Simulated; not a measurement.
# Li2CdCl4 (Imma):V_Li (site 1), thermodynamic levels from a 28-atom cell, part 2 of 2

Charge states of V_Li (site 1) in Li2CdCl4 (Imma), set against the band edges. Model: a cell of 28 host atoms with 1 Li taken out.

Place-levels on PBEsol runs: charge-transition levels and formation energies with image-charge correction and potential alignment at the atomic sites; PAW set soft_1.

So far. Step 4 (place-levels, PBEsol, cutoff 300): Under PBEsol the gap is 3.67 eV, (+1/0) 0.00 (with band filling), (0/−1) 0.23 eV; the stage before (PBEsol) gave a gap of 3.66 eV and levels within 0.00 eV of these. Step 5 (Levels against the band edges, PBEsol, cutoff 380): Under PBEsol the gap is 3.66 eV, (+1/0) 0.00 (with band filling), (0/−1) 0.23 eV; the stage before (PBEsol) gave a gap of 3.67 eV and levels within 0.00 eV of these.

### Step 6. place-levels, PBEsol, cutoff 460

qm1.s2/input.yaml

```yaml
crystal:
  checkpoint: "../qm1.relax.run"
  host: checkpoint
total_charge: -1
basis:
  ecutwfc: 460
  xc_grid: 2
hamiltonian:
  xc: pbesol
  pseudopotentials: { kind: paw, paw: { folder: soft_1 }, xc_functional: pbe }
kpoints:
  mp_grid: { grid: [1, 1, 1], shift: [0.25, 0.25, 0.25] }
scf:
  occupations: { method: fermi_dirac, width: 0.01 }
  max_iter: 100
output:
  forces: true
  eigenvalues: true
  charged_corrections:
    epsilon: [3.06, 3.23, 3.17]
    static_epsilon: [7.84, 7.61, 7.09]
    defect_position: [0.5, 0.25, 0.642113]
checkpoint:
  write: "../qm1.s2.run"
  compress: false
  write_wavefunctions: false
  write_every: 100000
```

Run time: 4.8 s. Hardware: 4 threads of Arm Neoverse V2, shared host; peak memory 0.83 GiB; 17 s of CPU time.

levels.s2.yaml

```yaml
host:
  run: host.s2.run
  levels_from: { run: edges.s2.run }
states: [qm1.s2.run, q0_M1.s2.run, qp1.s2.run, qp1_M2.s2.run]
geometry_from:
  qm1.s2.run: qm1.relax.run
  q0_M1.s2.run: q0_M1.relax.run
  qp1.s2.run: qp1.relax_smeared.run
  qp1_M2.s2.run: qp1_M2.relax.run
  host.s2.run: host.relax.run
```

Run with:

```sh
$ dft place-levels levels.s2.yaml -- --threads 4 --pin off --max-ram 15073MiB
```

Numbers of over 12 decimals in the logs are rounded to 6 here.

The program printed:

```text
[...]
(0/-1) 0.226 eV above the valence edge, 3.438 eV under the conduction edge
[...]
[... the lines on each state left out ...]
```

Run time: 0.18 s. Hardware: 4 threads.

Under PBEsol the gap is 3.66 eV, (+1/0) 0.00 (with band filling), (0/−1) 0.23 eV; the stage before (PBEsol) gave a gap of 3.66 eV and levels within 0.00 eV of these.

### Step 7. Placing the levels, PBEsol, cutoff 520

qm1.s3/input.yaml, as its differences from qm1.s2/input.yaml of step 6:

```diff
@@ -5,3 +5,3 @@
 basis:
-  ecutwfc: 460
+  ecutwfc: 520
   xc_grid: 2
@@ -23,3 +23,3 @@
 checkpoint:
-  write: "../qm1.s2.run"
+  write: "../qm1.s3.run"
   compress: false
```

The job ended after 5.5 s (4 threads; peak memory 0.95 GiB; 20 s of CPU time).

levels.s3.yaml

```yaml
host:
  run: host.s3.run
  levels_from: { run: edges.s3.run }
states: [qm1.s3.run, q0_M1.s3.run, qp1.s3.run, qp1_M2.s3.run]
geometry_from:
  qm1.s3.run: qm1.relax.run
  q0_M1.s3.run: q0_M1.relax.run
  qp1.s3.run: qp1.relax_smeared.run
  qp1_M2.s3.run: qp1_M2.relax.run
  host.s3.run: host.relax.run
```

Run with:

```sh
$ dft place-levels levels.s3.yaml -- --threads 4 --pin off --max-ram 15073MiB
```

The program printed:

```text
[...]
(0/-1) 0.226 eV above the valence edge, 3.438 eV under the conduction edge
[...]
[... the lines on each state left out ...]
```

Run time: 0.18 s. Hardware: 4 threads.

Under PBEsol the gap is 3.66 eV, (+1/0) 0.00 (with band filling), (0/−1) 0.23 eV; the stage before (PBEsol) gave a gap of 3.66 eV and levels within 0.00 eV of these.

### Step 8. place-levels, PBEsol, cutoff 700

qm1.s4/input.yaml, as its differences from qm1.s3/input.yaml of step 7:

```diff
@@ -5,3 +5,3 @@
 basis:
-  ecutwfc: 520
+  ecutwfc: 700
   xc_grid: 2
@@ -23,3 +23,3 @@
 checkpoint:
-  write: "../qm1.s3.run"
+  write: "../qm1.s4.run"
   compress: false
```

Run time: 8.3 s. Hardware: 4 threads; peak memory 1.3 GiB.

levels.s4.yaml

```yaml
host:
  run: host.s4.run
  levels_from: { run: edges.s4.run }
states: [qm1.s4.run, q0_M1.s4.run, qp1.s4.run, qp1_M2.s4.run]
geometry_from:
  qm1.s4.run: qm1.relax.run
  q0_M1.s4.run: q0_M1.relax.run
  qp1.s4.run: qp1.relax_smeared.run
  qp1_M2.s4.run: qp1_M2.relax.run
  host.s4.run: host.relax.run
```

Run with:

```sh
$ dft place-levels levels.s4.yaml -- --threads 4 --pin off --max-ram 15073MiB
```

The program printed:

```text
[...]
(0/-1) 0.226 eV above the valence edge, 3.438 eV under the conduction edge
[...]
[... the lines on each state left out ...]
```

It took 0.17 s on 4 threads.

Under PBEsol the gap is 3.66 eV, (+1/0) 0.00 (with band filling), (0/−1) 0.23 eV; the stage before (PBEsol) gave a gap of 3.66 eV and levels within 0.00 eV of these.

### Step 9. Levels against the band edges, PBEsol, cutoff 800

qm1.s5/input.yaml, as its differences from qm1.s4/input.yaml of step 8:

```diff
@@ -5,3 +5,3 @@
 basis:
-  ecutwfc: 700
+  ecutwfc: 800
   xc_grid: 2
@@ -23,3 +23,3 @@
 checkpoint:
-  write: "../qm1.s4.run"
+  write: "../qm1.s5.run"
   compress: false
```

The job ended after 10 s (4 threads; peak memory 1.5 GiB; 38 s of CPU time).

levels.s5.yaml

```yaml
host:
  run: host.s5.run
  levels_from: { run: edges.s5.run }
states: [qm1.s5.run, q0_M1.s5.run, qp1.s5.run, qp1_M2.s5.run]
geometry_from:
  qm1.s5.run: qm1.relax.run
  q0_M1.s5.run: q0_M1.relax.run
  qp1.s5.run: qp1.relax_smeared.run
  qp1_M2.s5.run: qp1_M2.relax.run
  host.s5.run: host.relax.run
```

Run with:

```sh
$ dft place-levels levels.s5.yaml -- --threads 4 --pin off --max-ram 15073MiB
```

The program printed:

```text
[...]
(0/-1) 0.226 eV above the valence edge, 3.438 eV under the conduction edge
[...]
[... the lines on each state left out ...]
```

It took 0.17 s on 4 threads.

Under PBEsol the gap is 3.66 eV, (+1/0) 0.00 (with band filling), (0/−1) 0.23 eV; the stage before (PBEsol) gave a gap of 3.66 eV and levels within 0.00 eV of these.

### Step 10. Side by side

Levels between neighbouring charges, in eV above each run's own valence top:

```
                   gap (eV)  (+1/0)  (0/−1)  CPU time a state at this stage (restarts are quicker than cold starts)
PBEsol, (¼, ¼, ¼)      3.66    0.00    0.23                                                                    23 s
    cutoff 300 eV      3.67    0.00    0.23                                                                    21 s
    cutoff 380 eV      3.66    0.00    0.23                                                                    26 s
    cutoff 460 eV      3.66    0.00    0.23                                                                    36 s
    cutoff 520 eV      3.66    0.00    0.23                                                                    42 s
    cutoff 700 eV      3.66    0.00    0.23                                                                    63 s
    cutoff 800 eV      3.66    0.00    0.23                                                                    78 s
```

Cost of the single points in the series (mean over the states), on Arm Neoverse V2, shared host:

```
      setting  threads  wall time  peak memory (GiB)  SCF cycles  plane waves
cutoff 300 eV        4      5.6 s               0.79          18         6929
cutoff 380 eV        4        7 s               0.99          17         9943
cutoff 460 eV        4      9.6 s                1.2          17        13159
cutoff 520 eV        4       11 s                1.4          17        15861
cutoff 700 eV        4       16 s                2.0          17        24755
cutoff 800 eV        4       20 s                2.4          17        30305
```

### Step 11. What came out

```json
{"gap of the host": "3.66 eV (PBEsol)", "level (plus 1/0)": "0.00 eV above the valence top (-0.27 eV above the valence top without the band-filling term)", "level (0/minus 1)": "0.23 eV above the valence top", "lowest of the charges placed, just above the valence top (0.02 eV)": "0", "lowest of the charges placed, just below the conduction bottom (0.02 eV)": "−1", "lowest formation energy at mid-gap of the charges run, elemental references": "3.12 eV"}
```

What this shows: Of the charges placed (−1, 0 and +1), the lowest changes at 0.23 eV (0/−1) above the valence top, in a gap of 3.66 eV. (0/−1) lies nearer to a band edge than the share of the finite-size correction in it (0.40 eV), and that correction holds for a localised charge alone. Charges below −1 were not placed, so these runs say nothing of levels that involve them. States placed: +1 at 2 μB and 0 μB; 0 at 1 μB; −1 at 0 μB. Other spin states or structures, where not listed, weren't placed. The program finds carriers beyond a band edge of the host and adds a band-filling term at charge +1 (-0.27 eV); steps to such a charge show no bound level, and a defect level inside a band would be read the same way. Against the last setting (cutoff 800 eV) the levels differ by up to 0.00 eV at cutoff 300 eV, 0.00 eV at cutoff 380 eV, 0.00 eV at cutoff 460 eV, 0.00 eV at cutoff 520 eV, 0.00 eV at cutoff 700 eV; coarse members of the series are not the defect's levels. The program doubts the alignment of potentials for at least one state, a sign that the cell is small. Keep in mind: one k-point off the zone centre stands for the whole zone; the images are only 7.4 Å apart; PBEsol makes the gap too small and tends to spread out bound carriers; where a gas molecule sets a chemical potential or the host's formation energy, its binding is uncorrected; spin–orbit coupling, which can matter with heavy atoms, is left out.

[Logs are printed without paths, hosts, clocks, repeated set-up lines and the standing remarks that a program may print on its own settings, such as how far it seeks lower states.]

[Hosts, paths, dates, database ids (printed as entryN), source tags and the programs' standing remarks are cut or masked in the printed files.]

[Where a table of states has a column of steps, it counts the stored structures, which are thinned; the runs took as many ionic steps or more.]

[A defect's name tells the site on which it was built; relaxed atoms can leave that site.]

[For some hosts the program warned that the k-mesh of the response run may be too coarse for force constants and the static dielectric constant; such warnings are not shown here.]
